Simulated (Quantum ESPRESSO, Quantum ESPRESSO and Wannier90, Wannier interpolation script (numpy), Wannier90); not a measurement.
## Strain and the Hall conductivities of W

Aim: follow the Hall conductivities of W as the cell is strained.

Main program and level: Quantum ESPRESSO and Wannier90; PBE, plane waves, spinors with spin–orbit coupling; Wannier interpolation.

## 1. The starting structure

It takes space group Im-3m (No. 229, cubic). The conventional cell has a = 3.165 Å, b = 3.165 Å, c = 3.165 Å, α = 90.00°, β = 90.00°, γ = 90.00°. Nearest to W lie 8 W at 2.74 Å.

The cell is taken from the Crystallography Open Database. 

## 2. The state with spin–orbit coupling, Quantum ESPRESSO

A spin Hall current needs spin–orbit coupling here, so the states are spinors from the start. The run fixes the density and the energy scale for the windows of the Wannier step.

Contents of scf.in:

```
&control
  calculation = 'scf', prefix = 'w', outdir = './tmp', pseudo_dir = './pseudo'
/
&system
  ibrav = 0, nat = 1, ntyp = 1
  ecutwfc = 63
  occupations = 'smearing', smearing = 'fd', degauss = 0.003675
  nbnd = 29
  noncolin = .true., lspinorb = .true.
/
&electrons
  conv_thr = 1e-09, mixing_beta = 0.4, mixing_mode = 'plain', electron_maxstep = 100
/
CELL_PARAMETERS angstrom
 -1.58234500 1.58234500 1.58234500
 1.58234500 -1.58234500 1.58234500
 1.58234500 1.58234500 -1.58234500
ATOMIC_SPECIES
 W 1.0 W.upf
ATOMIC_POSITIONS crystal
 W 0.00000000 0.00000000 0.00000000
K_POINTS automatic
 9 9 9 0 0 0
```

Run with:

```bash
$ OMP_NUM_THREADS=1 mpirun -n 4 pw.x -nk 4 -in scf.in > scf.out
```

Output:

```text
[excerpt: banner, timings and solver notes left out]
Program PWSCF v.7.5 starts
     bravais-lattice index     =            0
     lattice parameter (alat)  =       5.1792  a.u.
     unit-cell volume          =     106.9449 (a.u.)^3
     number of atoms/cell      =            1
     number of atomic types    =            1
     number of electrons       =        14.00
     number of Kohn-Sham states=           29
[...]
Called by electrons:
     Called by c_bands:
     Called by *egterg:
     Called by h_psi:
                                        0.00s GPU  (     373 calls)
     General routines
     Parallel routines
=------------------------------------------------------------------------------=
   JOB DONE.
=------------------------------------------------------------------------------=
=------------------------------------------------------------------------------=
   JOB DONE.
=------------------------------------------------------------------------------=
[key lines of the parts left out:]
!    total energy              =    -152.00260004 Ry
the Fermi energy is    22.6628 ev
convergence has been achieved in   9 iterations
```

It took 12 s on 4 MPI ranks of Intel Xeon at 2.70GHz, shared host.

Read from the output:

```yaml
fermi_energy: 22.66 eV
```

The run, held to time reversal, converged; its Fermi energy lies at 22.66 eV on this program's zero.

## 3. States on the Wannier mesh

This interface needs every point of a uniform mesh, without symmetry, and many empty states for the outer window.

Contents of nscf.in:

```
&control
  calculation = 'nscf', prefix = 'w', outdir = './tmp', pseudo_dir = './pseudo', verbosity = 'low'
/
&system
  ibrav = 0, nat = 1, ntyp = 1
  ecutwfc = 63
  occupations = 'smearing', smearing = 'fd', degauss = 0.003675
  nbnd = 46
  noncolin = .true., lspinorb = .true.
  nosym = .true., noinv = .true.
/
&electrons
  conv_thr = 1e-09, mixing_beta = 0.4, mixing_mode = 'plain', electron_maxstep = 100, diago_full_acc = .true.
/
CELL_PARAMETERS angstrom
 -1.58234500 1.58234500 1.58234500
 1.58234500 -1.58234500 1.58234500
 1.58234500 1.58234500 -1.58234500
ATOMIC_SPECIES
 W 1.0 W.upf
ATOMIC_POSITIONS crystal
 W 0.00000000 0.00000000 0.00000000
K_POINTS crystal
216
 0.0000000000 0.0000000000 0.0000000000 0.00462963
 0.0000000000 0.0000000000 0.1666666667 0.00462963
 0.0000000000 0.0000000000 0.3333333333 0.00462963
 ... (the rest of the uniform mesh)
```

Run with:

```bash
$ OMP_NUM_THREADS=1 mpirun -n 4 pw.x -nk 4 -in nscf.in > nscf.out
```

Output:

```text
[excerpt: banner, timings and solver notes left out]
[banner, memory and clock lines left out]
     bravais-lattice index     =            0
     lattice parameter (alat)  =       5.1792  a.u.
     unit-cell volume          =     106.9449 (a.u.)^3
     number of atoms/cell      =            1
     number of atomic types    =            1
     number of electrons       =        14.00
     number of Kohn-Sham states=           46
     kinetic-energy cutoff     =      63.0000  Ry
     charge density cutoff     =     252.0000  Ry
[...]
Dense  grid:     7155 G-vectors     FFT dimensions: (  27,  27,  27)
     The potential is recalculated from file :
     ./tmp/w.save/charge-density
     Starting wfcs are   20 randomized atomic wfcs +   26 random wfcs
     Band Structure Calculation
     End of band structure calculation
     Number of k-points >= 100: set verbosity='high' to print the bands.
     the Fermi energy is    22.7843 ev
     (compare with:    22.6628 eV, computed in scf)
     XML data file, pseudopotentials, collected wavefunctions
                                        0.00s GPU  (    2651 calls)
                                        0.00s GPU  (    2651 calls)
```

It took 99 s on 4 MPI ranks.

## 4. Overlaps, projections and spin matrices

Overlaps between neighbouring points give spreads and the position operator; the spin matrices serve the spin current.

Contents of pw2wan.in:

```
&inputpp
  outdir = './tmp', prefix = 'w', seedname = 'w'
  write_mmn = .true., write_amn = .true., write_spn = .true., spn_formatted = .true.
/
```

Run with:

```bash
$ OMP_NUM_THREADS=1 mpirun -n 4 pw2wannier90.x -in pw2wan.in > pw2wannier90.out
```

Output:

```text
[excerpt: banner, timings and solver notes left out]
[banner, memory and clock lines left out]
     Reading nscf_save data
     ./tmp/w.save/
     IMPORTANT: XC functional enforced from input :
     Exchange-correlation= PBE
                           (   1   4   3   4   0   0   0)
     Any further DFT definition will be discarded
     Please, verify this is what you really want
     Reading collected, re-writing distributed wavefunctions
      Spin CASE ( non-collinear )
  Wannier mode is: standalone
  -----------------
  *** Reading nnkp
  -----------------
[...]
0.000000    0.000000    0.000000  1  1  1    1.000000
[... cut ...]
  *** Compute  A projections
  Number of local k points =      216
  AMN calculated
  ---------------
  *** Compute  M
  ---------------
  Number of local k points =      216
  MMN calculated
  ------------------
  *** Compute  Spin
  ------------------
  Number of local k points =      216
  SPIN calculated
  *** Orbital terms are not computed
  *** SHC terms are not computed
  ----------------
  *** Write bands
  ----------------
  *** Plot info is not printed
  *** Parity info is not printed
  ------------
  *** Stop pp
  ------------
     Internal routines:
     Internal routines:
```

It took 27 s on 4 MPI ranks.

## 5. Wannier90

The subspace is chosen for smoothness across the zone with the frozen states kept; with no localisation steps the functions are the projections of the trial orbitals on that subspace.

Contents of w.win:

```
num_wann = 18
num_bands = 38
exclude_bands = 1-8
dis_win_max = 64.8
dis_froz_max = 25.66
dis_num_iter = 100
dis_conv_tol = 1e-7
dis_mix_ratio = 0.8
num_iter = 0
conv_tol = 1e-6
conv_window = 4
num_print_cycles = 50
guiding_centres = true
spinors = true
spn_formatted = true
write_u_matrices = true
begin projections
f=0.000000,0.000000,0.000000:s;p;d
end projections
begin unit_cell_cart
ang
 -1.58234500 1.58234500 1.58234500
 1.58234500 -1.58234500 1.58234500
 1.58234500 1.58234500 -1.58234500
end unit_cell_cart
begin atoms_frac
W 0.00000000 0.00000000 0.00000000
end atoms_frac
mp_grid = 6 6 6
begin kpoints
 0.0000000000 0.0000000000 0.0000000000
 0.0000000000 0.0000000000 0.1666666667
 0.0000000000 0.0000000000 0.3333333333
 ... (the rest of the uniform mesh)
end kpoints
```

Run with:

```bash
$ OMP_NUM_THREADS=1 mpirun -n 4 wannier90.x w > wannier90.out
```

Output:

```text
[excerpt: banners, tables of k-points and intermediate centres left out]
                                    SYSTEM
                                    ------
                              Lattice Vectors (Ang)
                    a_1    -1.582345   1.582345   1.582345
                    a_2     1.582345  -1.582345   1.582345
                    a_3     1.582345   1.582345  -1.582345
                   Unit Cell Volume:      15.84760  (Ang^3)
                        Reciprocal-Space Vectors (Ang^-1)
                    b_1    -0.000000   1.985403   1.985403
[...]
 All done: wannier90 exiting
```

Read from the output:

```
gauge-invariant spread : 16.69 Å²
diagonal spread        : 0.003061 Å²
off-diagonal spread    : 11.84 Å²
total spread           : 28.53 Å²
```

Interpolated by postw90 (geninterp) along a path through the zone, the model misses the run's bands near the Fermi energy by 16 meV r.m.s. (61 meV at most).

## 6. Sums over the zone

Now the model is summed over the zone. Several meshes show the convergence; the finer ones use the symmetry of the state to skip equivalent points.

A script takes Wannier90's subspace and gauge as they are, with no iterations of its own, and reads the exact spin matrices. Pairs of states closer than 0.02 eV are damped in the spin and orbital sums (the key broadening serves the optics alone). Meshes are rounded to multiples of the Wannier mesh, and the results are averaged over the point group, which imposes its zeros and equalities. The key l_leaves_out drops the listed p shells from the orbital operator. 

Contents of berry.in:

```
seed = w
model = wannier90
reduce_mesh = true
fermi_energy = 22.66284
temperature = 100
threads = 4
electrons = 6
meshes = 42 42 42  96 96 96  138 138 138
outer_window = 12.73 64.8
frozen_window = 12.73 25.66
l_leaves_out = 2  # p shells of the metals
broadening = 0.1
```

Run with:

```bash
$ python berry.py berry.in
```

Output:

```text
Wannier interpolation of Berry-phase quantities

 bands 38, functions 18, k-points 216 (6 6 6), neighbours 12
 states in the outer window: 30 to 36; frozen: 4 to 12
 subspace: Omega_I = 16.6946 A^2 [...]; least singular value of the projections 4.18e-02; [...]; share on the trial orbitals 0.9707
 total spread 28.5334 A^2
   n      centre (A)                     spread (A^2)
   1    0.0000    0.0000    0.0000     2.1011
   2    0.0000    0.0000    0.0000     2.1011
   3    0.0000    0.0000    0.0000     2.2657
   4    0.0000    0.0000    0.0000     2.2657
   5    0.0000    0.0000    0.0000     2.2659
   6    0.0000    0.0000    0.0000     2.2659
[...]
sums are averaged over 96 operations of the point group (48 with time reversal)
 Fermi level of the model for 6 electrons at 100 K: 22.5879 eV (-75 meV from the typed one)
 model ready after 7 s

 anomalous Hall conductivity at the Fermi level (S/cm)
   mesh            T = 0: yz          zx          xy    |  T: yz          zx          xy       seconds   points summed
   42   42   42          0.0         0.0         0.0  |         0.0         0.0         0.0      22.7     74088
   96   96   96          0.0         0.0         0.0  |         0.0         0.0         0.0      12.1     31320
  138  138  138          0.0         0.0         0.0  |         0.0         0.0         0.0      24.0     78624
 mesh 42 42 42: spin Hall z:xy x:yz y:zx    -808.4    -808.4    -808.4; orbital    4566.7    4566.7    4566.7; Nernst   0.000   0.000   0.000
 mesh 96 96 96: spin Hall z:xy x:yz y:zx    -812.5    -812.5    -812.5; orbital    4563.8    4563.8    4563.8; Nernst   0.000   0.000   0.000
 mesh 138 138 138: spin Hall z:xy x:yz y:zx    -810.0    -810.0    -810.0; orbital    4564.5    4564.5    4564.5; Nernst   0.000   0.000   0.000
 largest part removed by the averaging on the shifted mesh 42 42 42 (noise of model and mesh): ahc 0, shc 2, ohc 21

 at the Fermi level, T = 100 K: states below 6.000, density of states 0.365 /eV a cell
[...]
plasma energies xx yy zz (eV):    6.833    6.833    6.833
[...]
spin Hall conductivity ((hbar/e) S/cm); rows current, columns field
   x         0.0        0.0        0.0
             0.0        0.0     -810.0
             0.0      810.0        0.0
   y         0.0        0.0      810.0
             0.0        0.0        0.0
          -810.0        0.0        0.0
   z         0.0     -810.0        0.0
           810.0        0.0        0.0
             0.0        0.0        0.0
 orbital (atom-centred) Hall conductivity ((hbar/e) S/cm); rows current, columns field
   x         0.0        0.0        0.0
             0.0        0.0     4564.5
             0.0    -4564.5        0.0
   y         0.0        0.0    -4564.5
             0.0        0.0        0.0
          4564.5        0.0        0.0
   z         0.0     4564.5        0.0
         -4564.5        0.0        0.0
             0.0        0.0        0.0
[...]
done after 66 s
```

Wall time 67 s (4 threads); peak memory 0.33 GiB; 3.7 min of CPU time.

Counting electrons on the dense mesh moves the Fermi energy by -75 meV from the typed one; the mesh and smearing of the self-consistent run and the miss of the model all enter. All sums of the script use the moved value.

The model follows the run's bands within 1.5 eV of the Fermi energy to 16 meV r.m.s. and 61 meV at worst, inside the 50 and 400 meV that were set as limits.

On the meshes from coarse to fine the spin Hall component z:xy at 100 K reads -808, -812 and -810 (hbar/e) S/cm. The last step changes it by under 1 %, so at the Fermi energy the sum has settled for this model.

T = 100 K, mesh [138, 138, 138]. The spin Hall conductivity, z:xy = x:yz = y:zx by shift of the Fermi energy, zero at the neutral filling:

shift of the Fermi energy (eV), spin Hall conductivity, z:xy = x:yz = y:zx ((hbar/e) S/cm) and a bar from the least value:
```
    -1.50       -568 ####################
    -1.40       -729 ##############
    -1.35       -777 ############
    -1.25       -871 #########
    -1.20       -912 #######
    -1.10       -980 #####
    -1.00      -1041 ##
    -0.95      -1070 #
    -0.85      -1105 
    -0.75      -1088 #
    -0.70      -1070 #
    -0.60      -1033 ###
    -0.55      -1016 ###
    -0.45       -982 #####
    -0.35       -944 ######
    -0.30       -925 #######
    -0.20       -886 ########
    -0.10       -849 #########
    -0.05       -829 ##########
     0.00       -810 ###########
     0.05       -793 ############
     0.10       -778 ############
     0.20       -738 ##############
     0.30       -680 ################
     0.35       -650 #################
     0.45       -589 ###################
     0.55       -540 #####################
     0.60       -516 ######################
     0.70       -477 #######################
     0.75       -460 ########################
     0.85       -431 #########################
     0.95       -401 ##########################
     1.00       -392 ##########################
     1.10       -368 ###########################
     1.20       -350 ############################
     1.25       -341 ############################
     1.35       -326 #############################
     1.40       -317 #############################
     1.50       -295 ##############################
```

## 7. Self-consistent run, Quantum ESPRESSO

The cell is changed (axial strain +0.080, counted from the unstrained cell), and the chain is run anew.

The cell differs from the one that the last finished run ended in (a 2.741 → 2.749 Å, b 2.741 → 2.749 Å, c 2.741 → 2.749 Å, α 109.5 → 112.7°, β 109.5 → 112.7°, γ 109.5 → 103.1°).

Changes to scf.in since step 2:

```diff
@@ -14,5 +14,5 @@
 CELL_PARAMETERS angstrom
- -1.58234500 1.58234500 1.58234500
- 1.58234500 -1.58234500 1.58234500
- 1.58234500 1.58234500 -1.58234500
+ -1.52261219 1.52261219 1.70893260
+ 1.52261219 -1.52261219 1.70893260
+ 1.52261219 1.52261219 -1.70893260
 ATOMIC_SPECIES
@@ -22,2 +22,2 @@
 K_POINTS automatic
- 9 9 9 0 0 0
+ 10 10 10 0 0 0
```

Run with:

```bash
$ OMP_NUM_THREADS=1 mpirun -n 4 pw.x -nk 4 -in scf.in > scf.out
```

Output:

```text
[excerpt: banner, timings and solver notes left out]
[banner, memory and clock lines left out]
     bravais-lattice index     =            0
     lattice parameter (alat)  =       5.1949  a.u.
     unit-cell volume          =     106.9449 (a.u.)^3
     number of atoms/cell      =            1
     number of atomic types    =            1
     number of electrons       =        14.00
     number of Kohn-Sham states=           29
[...]
The total energy is F=E-TS. E is the sum of the following terms:
     one-electron contribution =     -15.55568014 Ry
     hartree contribution      =      16.08727983 Ry
     xc contribution           =     -33.26608740 Ry
     ewald contribution        =    -119.25741278 Ry
     convergence has been achieved in   7 iterations
     XML data file, charge density, pseudopotentials, collected wavefunctions
                                        0.00s GPU  (     906 calls)
                                        0.00s GPU  (     906 calls)
[key lines of the parts left out:]
!    total energy              =    -151.99236423 Ry
the Fermi energy is    22.6306 ev
```

The job ended after 29 s (4 MPI ranks).

This step gave:

```yaml
fermi_energy: 22.63 eV
```

The run, held to time reversal, converged; its Fermi energy lies at 22.63 eV on this program's zero.

## 8. Wannier90

Wannier90 is run for this member, with no localisation steps.

Changes to w.win since step 5:

```diff
@@ -3,4 +3,4 @@
 exclude_bands = 1-8
-dis_win_max = 64.8
-dis_froz_max = 25.66
+dis_win_max = 62.89
+dis_froz_max = 25.63
 dis_num_iter = 100
@@ -21,5 +21,5 @@
 ang
- -1.58234500 1.58234500 1.58234500
- 1.58234500 -1.58234500 1.58234500
- 1.58234500 1.58234500 -1.58234500
+ -1.52261219 1.52261219 1.70893260
+ 1.52261219 -1.52261219 1.70893260
+ 1.52261219 1.52261219 -1.70893260
 end unit_cell_cart
```

Run with:

```bash
$ OMP_NUM_THREADS=1 mpirun -n 4 wannier90.x w > wannier90.out
```

Output:

```text
[excerpt: banners, tables of k-points and intermediate centres left out]
                                    SYSTEM
                                    ------
                              Lattice Vectors (Ang)
                    a_1    -1.522612   1.522612   1.708933
                    a_2     1.522612  -1.522612   1.708933
                    a_3     1.522612   1.522612  -1.708933
                   Unit Cell Volume:      15.84760  (Ang^3)
                        Reciprocal-Space Vectors (Ang^-1)
                    b_1     0.000000   2.063291   1.838336
[...]
 All done: wannier90 exiting
```

Wannier90's subspace iteration was stopped at its cap, which is common practice; the check of the interpolation is the first test of the model.

This step gave:

| Property | Result |
| --- | --- |
| gauge-invariant spread | 17.05 Å² |
| diagonal spread | 0.002700 Å² |
| off-diagonal spread | 12.05 Å² |
| total spread | 29.10 Å² |

Interpolated by postw90 (geninterp) along a path through the zone, the model misses the run's bands near the Fermi energy by 19 meV r.m.s. (80 meV at most).

[end of part 1 of 2]

[Logs and program files are shortened in this print: banners, set-up blocks, solver, clock and traceback lines can be left out without a mark of their own.]

[Logs are printed without paths, hosts, clocks, repeated set-up lines and the standing remarks that a program may print on its own settings, such as how far it seeks lower states.]

[Hosts, paths, dates, database ids (printed as entryN), source tags and the programs' standing remarks are cut or masked in the printed files.]

[Where a cell is said to come from a database of computed structures, the database is the Materials Project.]

[Lattice constants of own cells that a recipe calls measured were typed without a cited source.]
